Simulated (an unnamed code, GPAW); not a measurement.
# Optical response of a layer of CdBr2 (model structure), part 2 of 2

Wanted: the polarisability per area and the absorbance of a CdBr2 (model structure) sheet. The structure is a model built here, which may or may not match a known phase. The cell is first relaxed with the unnamed code.

GPAW 26.7.0; DFT, RPBE, plane-wave PAW (GPAW data sets), scalar-relativistic, RPA, optical limit.

So far: Starting point; Relaxation.

### Step 3. Ground state

The self-consistent density comes first; it also tells whether there is a gap, which decides the occupations and the need for a Drude term.

This step: DFT, RPBE, plane-wave PAW (GPAW data sets), scalar-relativistic, ground state (GPAW 26.7.0).

The cell differs from the one that the last finished run ended in (c 30.085 → 18.875 Å).

gs.py reads:

```python
from ase import Atoms
from ase.dft.bandgap import bandgap
from gpaw import GPAW, PW, FermiDirac

atoms = Atoms(['Cd', 'Br', 'Br'],
              cell=[[4.319313272200, 0.000000000000, 0.000000000000],
                    [0.000000000000, 4.319313272200, 0.000000000000],
                    [0.000000000000, 0.000000000000, 18.874857450000]],
              scaled_positions=[[0.000000000000, 1.000000000000, 0.500000000000],
                                [0.500000000000, 1.000000000000, 0.415338591800],
                                [0.000000000000, 0.500000000000, 0.584661408200]],
              pbc=[True, True, False])
atoms.calc = GPAW(mode=PW(500), xc='RPBE', kpts={'size': (5, 5, 1), 'gamma': True},
                  occupations=FermiDirac(0.05), maxiter=150, txt='gs.txt')
print('energy (eV)', atoms.get_potential_energy())
print('Fermi level (eV)', atoms.calc.get_fermi_level())
print('valence electrons', atoms.calc.get_number_of_electrons())
print('gap (eV)', bandgap(atoms.calc, output=None)[0])
print('direct gap (eV)', bandgap(atoms.calc, direct=True, output=None)[0])
atoms.calc.write('gs.gpw')
```

Run with:

```bash
> OMP_NUM_THREADS=1 python gs.py
```

Numbers of over 12 decimals in the logs are rounded to 6 here.

Log:

```text
__  _  _
 | _ |_)|_||  |
 |__||  | ||/\| - 26.7.0

Versions:
  Python: 3.12.14
  ASE:    3.29.0
  Numpy:  2.5.5
  Scipy:  1.18.1
  Libxc:  7.0.0

Input parameters:
  mode=PW(ecut=500.0),
  kpts=MonkhorstPack(size=(5, 5, 1), gamma=True),
  maxiter=150,
  occupations=Occupations(name='fermi-dirac', width=0.05, fixmagmom=False),
  xc=XC(name='RPBE')

Diagonalizing LCAO Hamiltonian
Converting LCAO to pw mode
    .----------.
   /|          |
  / |          |
 *  |          |
 |  |          |
 |  |          |
 |  |          |
 |  |          |
 |  |          |
 |  |          |
 |  |          |
 | Br          |
 |  |          |
 |  |          |
 Cd |          |
 |  |          |
 |  |  Br      |
 |  |          |
 |  |          |
 |  |          |
 |  |          |
 |  |          |
 |  |          |
 |  .----------.
 | /          /
 |/          /
 *----------*

Atoms  # Å, Bohr magnetons
|   | symbol |        x |        y |         z |    initial magnetic moments |
| 0 |     Cd | 0.000000 | 4.319313 |  9.437429 | ( 0.0000,  0.0000,  0.0000) |
| 1 |     Br | 2.159657 | 4.319313 |  7.839457 | ( 0.0000,  0.0000,  0.0000) |
| 2 |     Br | 0.000000 | 2.159657 | 11.035401 | ( 0.0000,  0.0000,  0.0000) |

Unit cell  # Å
| periodic |        x |        y |         z |   lengths |    angles |
|      yes | 4.319313 | 0.000000 |  0.000000 |  4.319313 | 90.000000 |
|      yes | 0.000000 | 4.319313 |  0.000000 |  4.319313 | 90.000000 |
|       no | 0.000000 | 0.000000 | 18.874857 | 18.874857 | 90.000000 |

Number of symmetries: 8
Symmetry operations  # r_c * U_cc + t_c -> r_c
|   | kind |            matrix            |
| 0 |  E   |  1, 0, 0,  0, 1, 0,  0, 0, 1 |
| 1 |  σ   |  1, 0, 0,  0,-1, 0,  0, 0, 1 |
| 2 |  C2  |  0, 1, 0,  1, 0, 0,  0, 0,-1 |
| 3 |  S4  |  0, 1, 0, -1, 0, 0,  0, 0,-1 |
| 4 |  S4  |  0,-1, 0,  1, 0, 0,  0, 0,-1 |
| 5 |  C2  |  0,-1, 0, -1, 0, 0,  0, 0,-1 |
| 6 |  σ   | -1, 0, 0,  0, 1, 0,  0, 0, 1 |
| 7 |  C2  | -1, 0, 0,  0,-1, 0,  0, 0, 1 |

BZ-sampling:
  Number of BZ points: 25
  Number of IBZ points: 6

  Monkhorst-Pack size: [5, 5, 1]
  Monkhorst-Pack shift: [0, 0, 0]

K-points  # in reciprocal-cell coordinates
|   |                                coordinates |     weight |
| 0 | (  0.00000000,   0.00000000,   0.00000000) | 0.04000000 |
| 1 | (  0.20000000,   0.00000000,   0.00000000) | 0.16000000 |
| 2 | (  0.20000000,   0.20000000,   0.00000000) | 0.16000000 |
| 3 | (  0.40000000,   0.00000000,   0.00000000) | 0.16000000 |
| 4 | (  0.40000000,   0.20000000,   0.00000000) | 0.32000000 |
| 5 | (  0.40000000,   0.40000000,   0.00000000) | 0.16000000 |

Plane wave coefficients: 8967
Cutoff: 500.0 eV

Spin-components: 1 (collinear spins)
Bands:           17
Projectors:      16
Spin-degeneracy: 2
Datatype:        complex128

Parallelization:
  kpt:    1
  domain: 1
  band:   1

Density:
  Valence electrons: 26.0
  Components: 1
  Grid points: [24 24 98]
  Charge: 0.0  # |e|

Potential:
  Grid points: [24 24 98]

species:
  Cd:
    name:    Cadmium
    id:
    Z:       48.0
    valence: 12
    core:    36
    charge:  0.0  # [|e|]
    compensation charges:
      type: gauss
      rc: 0.38  # [Å]
      lmax: 2
    cutoffs:
      filter: 2.12  # [Å]
      core: 2.62  # [Å]
    projectors
    | kind |    occ | energy [eV] | rcut [Å] |
    |   5s |  2.000 |      -5.542 |    1.191 |
    |   5p |  0.000 |      -1.167 |    1.228 |
    |   4d | 10.000 |     -11.705 |    1.164 |
    |    s |        |      21.670 |    1.191 |
    |    p |        |      26.044 |    1.228 |
    |    d |        |      15.507 |    1.164 |

    Using partial waves for Cd as LCAO basis

  Br:
    name:    Bromine
    id:
    Z:       35.0
    valence: 7
    core:    28
    charge:  0.0  # [|e|]
    compensation charges:
      type: gauss
      rc: 0.35  # [Å]
      lmax: 2
    cutoffs:
      filter: 1.98  # [Å]
      core: 2.38  # [Å]
    projectors
    | kind |    occ | energy [eV] | rcut [Å] |
    |   4s |  2.000 |     -20.068 |    1.111 |
    |   4p |  5.000 |      -7.830 |    1.111 |
    |    s |        |       7.144 |    1.111 |
    |    p |        |      19.381 |    1.111 |
    |    d |        |       0.000 |    1.111 |

    Using partial waves for Br as LCAO basis

Reference energy: -293999.278841  # eV

eigensolver:
  PPCG
  Converge bands: occupied
  niter=2

density mixing:
  MSR1-Mixer
  Pratt-step length: 0.05
  Maximum mixing coefficient: 0.75
  Old densities: 10
  SVD Regularization: 0.005
  Good broyden scale: 1.0
  Trust region scale: 1.0
  Backstep threshold: 4.0
  History deletion threshold: 6.0
  Fourier metric: weight=20.0, sigma=0.015

occupation numbers:
  Fermi-Dirac:
    width: 0.0500  # eV

poisson solver:
  ecut: 4000.0  # eV

xc functional:
  name: RPBE with 2 nearest neighbor stencil

convergence criteria:
- Maximum [total energy] change in last 3 cyles: 0.0005 eV / valence electron
- Maximum integral of absolute [dens]ity change: 0.0001 electrons / valence electron
- Maximum integral of absolute [eigenst]ate change: 4e-08 eV^2 / valence electron
maximum number of iterations: 150

SCF iterations
|iter     |      energy | eigst |  dens |
|iter:   1||   -6.767921 | -0.81 |       |
|iter:   2||   -6.624619 | -2.37 | -1.18 |
|iter:   3||   -6.141365 | -1.24 | -1.22 |
|iter:   4||   -6.141328 | -2.67 | -1.80 |
|iter:   5||   -6.142801c| -4.19 | -2.25 |
|iter:   6||   -6.142835c| -4.81 | -3.01 |
|iter:   7||   -6.142850c| -6.06 | -3.42 |
|iter:   8||   -6.142851c| -7.07 | -4.07c|
|iter:   9||   -6.142851c| -8.19c| -4.53c|

Converged in 9 steps
Energy contributions relative to reference atoms: (reference = -293999.278841)

Energy contributions:
  Kinetic:          21.429772
  Coulomb:         -20.160898
  Zero:              0.040133
  External:          0.000000
  Xc:               -7.451858
  Entropy:          -0.000000
  Spinorbit:         0.000000
  ----------------------------
  Free energy:      -6.142851
  Extrapolated:     -6.142851

dipole moment: (-31.258126, -31.258126, -0.000073)  # |e|*Ang

Fermi level: -3.339
Eigenvalues  # (at kpt = [0.000, 0.000, 0.000])
| band index |      eig [eV] | occ [0-2] |
|          0 |       -18.071 |     2.000 |
|        ... |               |           |
|          5 |       -11.678 |     2.000 |
|          6 |       -11.567 |     2.000 |
|          7 |        -7.306 |     2.000 |
|          8 |        -5.944 |     2.000 |
|          9 |        -5.944 |     2.000 |
|         10 |        -5.438 |     2.000 |
|         11 |        -5.050 |     2.000 |
|         12 |        -5.050 |     2.000 |
|         13 |        -2.000 |     0.000 |
|         14 |         0.281 |     0.000 |
|         15 |         1.729 |     0.000 |
|         16 |         1.871 |     0.000 |

Gap: 3.036 eV
Transition (v -> c):
  (s=0, k=3, n=12, [0.40, 0.00, 0.00]) -> (s=0, k=0, n=13, [0.00, 0.00, 0.00])
Direct/indirect transitions are different
Direct gap: 3.049 eV
Transition at: (s=0, k=0, n=12, [0.00, 0.00, 0.00])
vacuum-level: 2.189  # V

--- standard output ---
energy (eV) -6.142851
Fermi level (eV) -3.339254
valence electrons 26.0
gap (eV) 3.036411
direct gap (eV) 3.049261
```

Numbers from this step:

```
energy                 : -6.143 eV
Fermi energy           : -3.339 eV
gap on the k-mesh      : 3.036 eV
direct gap on the mesh : 3.049 eV
electrons              : 26
```

There is a gap, 3.04 eV on this mesh (points off the mesh can give less), so no carriers' term is needed.

### Step 4. Bands for the response

At the fixed density, many empty bands are solved on the mesh of the response, since the spectrum sums over them.

This step: DFT, RPBE, plane-wave PAW (GPAW data sets), scalar-relativistic, bands at fixed density (GPAW 26.7.0).

nscf.py reads:

```python
from ase.dft.bandgap import bandgap
from gpaw import GPAW, FermiDirac

calc = GPAW('gs.gpw').fixed_density(kpts={'size': (16, 16, 1), 'gamma': True}, nbands=69, convergence={'bands': 63},
                                    occupations=FermiDirac(0.001), txt='nscf.txt')
print('gap (eV)', bandgap(calc, output=None)[0])
print('direct gap (eV)', bandgap(calc, direct=True, output=None)[0])
print('top band over the Fermi level (eV)', min(calc.get_eigenvalues(kpt=k)[62] for k in range(len(calc.get_ibz_k_points()))) - calc.get_fermi_level())
calc.write('full.gpw', mode='all')
```

Run with:

```bash
> OMP_NUM_THREADS=1 python nscf.py
```

Log:

```text
Diagonalizing LCAO Hamiltonian
Converting LCAO to pw mode
convergence criteria:
- Maximum integral of absolute [eigenst]ate change: 4e-08 eV^2 / valence electron
maximum number of iterations: 150

SCF iterations
|iter     |      energy | eigst |  dens |
|iter:   1||             | +3.70 |       |
|iter:   2||             | +2.25 |       |
|iter:   3||             | +1.20 |       |
|iter:   4||             | +0.02 |       |
|iter:   5||             | -0.84 |       |
|iter:   6||             | -1.47 |       |
|iter:   7||             | -2.05 |       |
|iter:   8||             | -2.60 |       |
|iter:   9||             | -3.16 |       |
|iter:  10||             | -3.71 |       |
|iter:  11||             | -4.26 |       |
|iter:  12||             | -4.84 |       |
|iter:  13||             | -5.37 |       |
|iter:  14||             | -5.95 |       |
|iter:  15||             | -6.43 |       |
|iter:  16||             | -6.77 |       |
|iter:  17||             | -7.06 |       |
|iter:  18||             | -7.32 |       |
|iter:  19||             | -7.60c|       |
SCF steps: 19
  __  _  _
 | _ |_)|_||  |
 |__||  | ||/\| - 26.7.0

Versions:
  Python: 3.12.14
  ASE:    3.29.0
  Numpy:  2.5.5
  Scipy:  1.18.1
  Libxc:  7.0.0

Input parameters:
  mode=PW(ecut=500.0),
  convergence={'bands': 63},
  gpts=array([24, 24, 98]),
  kpts=MonkhorstPack(size=(16, 16, 1), gamma=True),
  maxiter=150,
  nbands=69,
  occupations=Occupations(name='fermi-dirac', width=0.001, fixmagmom=False),
  parallel={},
  xc=XC(name='RPBE')

--- standard output ---
gap (eV) 3.036301
direct gap (eV) 3.049261
top band over the Fermi level (eV) 17.847328
```

### Step 5. Dielectric function, RPA

Local fields let the induced charge screen the field inside the cell, which as a rule lowers ε, most along directions where the density is uneven.

This step: DFT, RPBE, plane-wave PAW (GPAW data sets), scalar-relativistic, RPA, optical limit (GPAW 26.7.0).

df.py reads:

```python
from gpaw.response.df import DielectricFunction

df = DielectricFunction('full.gpw', frequencies={'type': 'nonlinear', 'domega0': 0.03, 'omega2': 8},
                        ecut=30,
                        eta=0.1,
                        nbands=63,
                        truncation='2D',
                        txt='df.txt')
for direction in ['x', 'z']:
    df.get_polarizability(xc='RPA', direction=direction, filename=f'df_{direction}.csv')
```

Run with:

```bash
> OMP_NUM_THREADS=1 python df.py
```

Log:

```text
Using integrator: PointIntegrator
NonLinearFrequencyDescriptor(from 0.000 to 34.330 eV, 413 points)
Nonperiodic BCs:  [False False  True]
Using integrator: PointIntegrator
NonLinearFrequencyDescriptor(from 0.000 to 34.330 eV, 413 points)
Nonperiodic BCs:  [False False  True]

Calculating chi0 body with:
    Ground state adapter containing:
    Number of spins: 1
    Number of kpoints: 256
    Number of irreducible kpoints: 45
    Number of completely occupied states: 13
    Number of partially occupied states: 13

    Linear response parametrization:
    q_c: [0.0, 0.0, 0.0]
    Number of frequency points: 413
    Planewave cutoff: 30.0
    Number of bands: 63
    Number of planewaves: 121
    Broadening (eta): 0.1

Integrating chi0 body.

Symmetries of q_c:
    Direct symmetries (Uq -> q): 8
    Indirect symmetries (TUq -> q): 8
In total 16 allowed symmetries.

45 groups of equivalent kpoints. 82.421875% reduction.

Integral kind: spectral function

Calculating chi0 optical extensions with:
    Ground state adapter containing:
    Number of spins: 1
    Number of kpoints: 256
    Number of irreducible kpoints: 45
    Number of completely occupied states: 13
    Number of partially occupied states: 13

    Linear response parametrization:
    Number of frequency points: 413
    Planewave cutoff: 30.0
    Number of bands: 63
    Number of planewaves: 121
    Broadening (eta): 0.1
Integrating chi0 head and wings.

Symmetries of q_c:
    Direct symmetries (Uq -> q): 8
    Indirect symmetries (TUq -> q): 8
In total 16 allowed symmetries.

45 groups of equivalent kpoints. 82.421875% reduction.

Integral kind: spectral function wings
```

Read-outs, printed or worked out from the files:

```
static polarisability along x : 1.012 Å
strongest absorbance peak     : 10.02 eV
peak absorbance               : 6.718 %
```

Some rows of df_x.csv (energy; Re and Im without local fields; Re and Im with them):

```text
0.000000, 1.251564, -0.000000, 1.011557, -0.000000
0.460735, 1.259223, 0.003366, 1.017935, 0.002804
0.943989, 1.284824, 0.007387, 1.039301, 0.006176
1.451455, 1.335554, 0.013015, 1.081861, 0.010958
1.984998, 1.428049, 0.022871, 1.160221, 0.019506
2.546682, 1.614257, 0.050049, 1.320959, 0.043773
3.138794, 1.963044, 0.516849, 1.632734, 0.474812
3.763875, 1.907637, 0.669857, 1.490404, 0.629980
4.424758, 2.104043, 2.104435, 1.735361, 1.658923
5.124608, 0.516116, 1.160916, 0.281966, 1.008045
5.866977, 0.519108, 1.007708, 0.428201, 1.177245
6.655862, 1.447127, 0.920402, 0.778842, 0.612185
7.495775, 0.328929, 1.849330, 0.184159, 1.348591
8.391833, 0.054992, 1.559186, 0.116949, 1.144053
9.349861, 0.158160, 1.813408, 0.102268, 0.959075
10.376517, -0.776337, 1.099401, -0.362862, 0.900527
11.479449, -0.535425, 0.928628, -0.124124, 0.682618
12.667487, -0.540273, 0.549336, -0.305056, 0.553183
13.950874, -0.396954, 0.554897, -0.183288, 0.403765
15.341572, -0.471975, 0.439259, -0.224360, 0.421014
16.853625, -0.427572, 0.387565, -0.125431, 0.287788
```

The absorbance of the free sheet, E ∥ x has structure finer than the step of the table below, so its rows give means over 0.5 eV, whole bins alone (the curve runs from 0 to 17.8 eV). Peaks (eV: height): 4.61: 5.79, 5.87: 4.21, 7.44: 6.49, 8.33: 5.81, 10.03: 6.72, 11.79: 5.18, 15.15: 4.16.

Values under the direct gap are tails of Lorentzian lines. Table of absorbance of the free sheet, E ∥ x by photon energy; means over each step:

photon energy (eV), absorbance of the free sheet, E ∥ x (%) and a bar:
```
      0.5       0.00 
      1.0       0.00 
      1.5       0.01 
      2.0       0.03 
      2.5       0.07 
      3.0       0.54 ###
      3.5       1.28 ######
      4.0       2.03 #########
      4.5       4.70 ######################
      5.0       3.56 #################
      5.5       3.12 ###############
      6.0       3.13 ###############
      6.5       2.43 ###########
      7.0       4.19 ###################
      7.5       5.48 #########################
      8.0       4.98 #######################
      8.5       5.23 ########################
      9.0       5.40 #########################
      9.5       5.57 ##########################
     10.0       6.45 ##############################
     10.5       5.04 #######################
     11.0       4.27 ####################
     11.5       4.77 ######################
     12.0       4.69 ######################
     12.5       4.39 ####################
     13.0       3.51 ################
     13.5       3.67 #################
     14.0       3.54 ################
     14.5       3.30 ###############
     15.0       3.86 ##################
     15.5       3.53 ################
     16.0       3.04 ##############
     16.5       3.18 ###############
     17.0       3.15 ###############
     17.5       3.41 ################
```

The Im polarisability per area has structure finer than the step of the table below, so its rows give means over 0.5 eV, whole bins alone (the curve runs from 0 to 17.8 eV). Peaks (eV: height): E ∥ x 4.56: 2.11, 5.87: 1.18, 7.44: 1.47, 8.33: 1.16; E ∥ z 12.02: 0.462, 13.95: 0.483, 16.75: 0.486.

Values under the direct gap are tails of Lorentzian lines. Im polarisability per area against photon energy; means over each step:

```tsv
photon energy (eV)	E ∥ x (Å)	E ∥ z (Å)
0.5	0.00308	2.4e-4
1.0	0.00668	5.0e-4
1.5	0.0117	8.0e-4
2.0	0.0203	0.00119
2.5	0.0430	0.00180
3.0	0.277	0.00340
3.5	0.582	0.0166
4.0	0.810	0.0318
4.5	1.72	0.0452
5.0	1.16	0.0740
5.5	0.921	0.0846
6.0	0.853	0.0532
6.5	0.601	0.0490
7.0	0.979	0.0534
7.5	1.22	0.116
8.0	1.03	0.115
8.5	1.02	0.136
9.0	0.998	0.143
9.5	0.976	0.166
10.0	1.08	0.237
10.5	0.796	0.275
11.0	0.637	0.297
11.5	0.684	0.304
12.0	0.645	0.432
12.5	0.577	0.384
13.0	0.440	0.376
13.5	0.443	0.375
14.0	0.412	0.438
14.5	0.370	0.338
15.0	0.420	0.348
15.5	0.371	0.387
16.0	0.307	0.413
16.5	0.312	0.476
17.0	0.301	0.466
17.5	0.317	0.388
```

The Re polarisability per area by photon energy:

```tsv
photon energy (eV)	E ∥ x (Å)	E ∥ z (Å)
0	1.01	0.317
1	1.04	0.320
2	1.16	0.328
3	1.65	0.347
4	1.64	0.366
5	0.393	0.371
6	0.0637	0.333
7	0.802	0.416
8	0.393	0.392
9	0.155	0.415
10	-0.0915	0.447
11	-0.191	0.406
12	-0.269	0.385
13	-0.260	0.315
14	-0.180	0.191
15	-0.117	0.247
16	-0.167	0.257
17	-0.0951	0.0919
```

### Step 6. Summary of results

```json
{"static polarisability along x": "1.01 Å", "strongest absorbance peak": "10.0 eV", "peak absorbance": "6.72 %"}
```

At this level (RPBE, RPA) the CdBr2 sheet has a static in-plane polarisability of 1.01 Å and absorbs 0.0 % of green light at normal incidence. In the base run the highest peak of the absorbance is 6.7 % of normally incident light, at 10.02 eV (E ∥ x, up to 18 eV). On the mesh the gap is 3.04 eV and the least direct gap 3.05 eV. Excitons and phonon-assisted transitions are missing; RPBE gaps are as a rule too small, which pulls the onset down and the polarisability up. The sum runs over mesh points, so small or evenly spaced maxima can still be ripples of the mesh. The curves end at 18 eV, about where the summed bands run out. GPAW gives the polarisability directly, with the Coulomb interaction cut off across the sheet. In this version of GPAW the matrix elements of the optical limit are incomplete, which can lower ε − 1 by up to a tenth where first-row anions or d states rule, and shift it by more in d metals.

[Machine, clock and banner lines and Python warnings are left out of the logs.]

[Logs are printed without paths, hosts, clocks, repeated set-up lines and the standing remarks that a program may print on its own settings, such as how far it seeks lower states.]

[Hosts, paths, dates, database ids (printed as entryN), source tags and the programs' standing remarks are cut or masked in the printed files.]
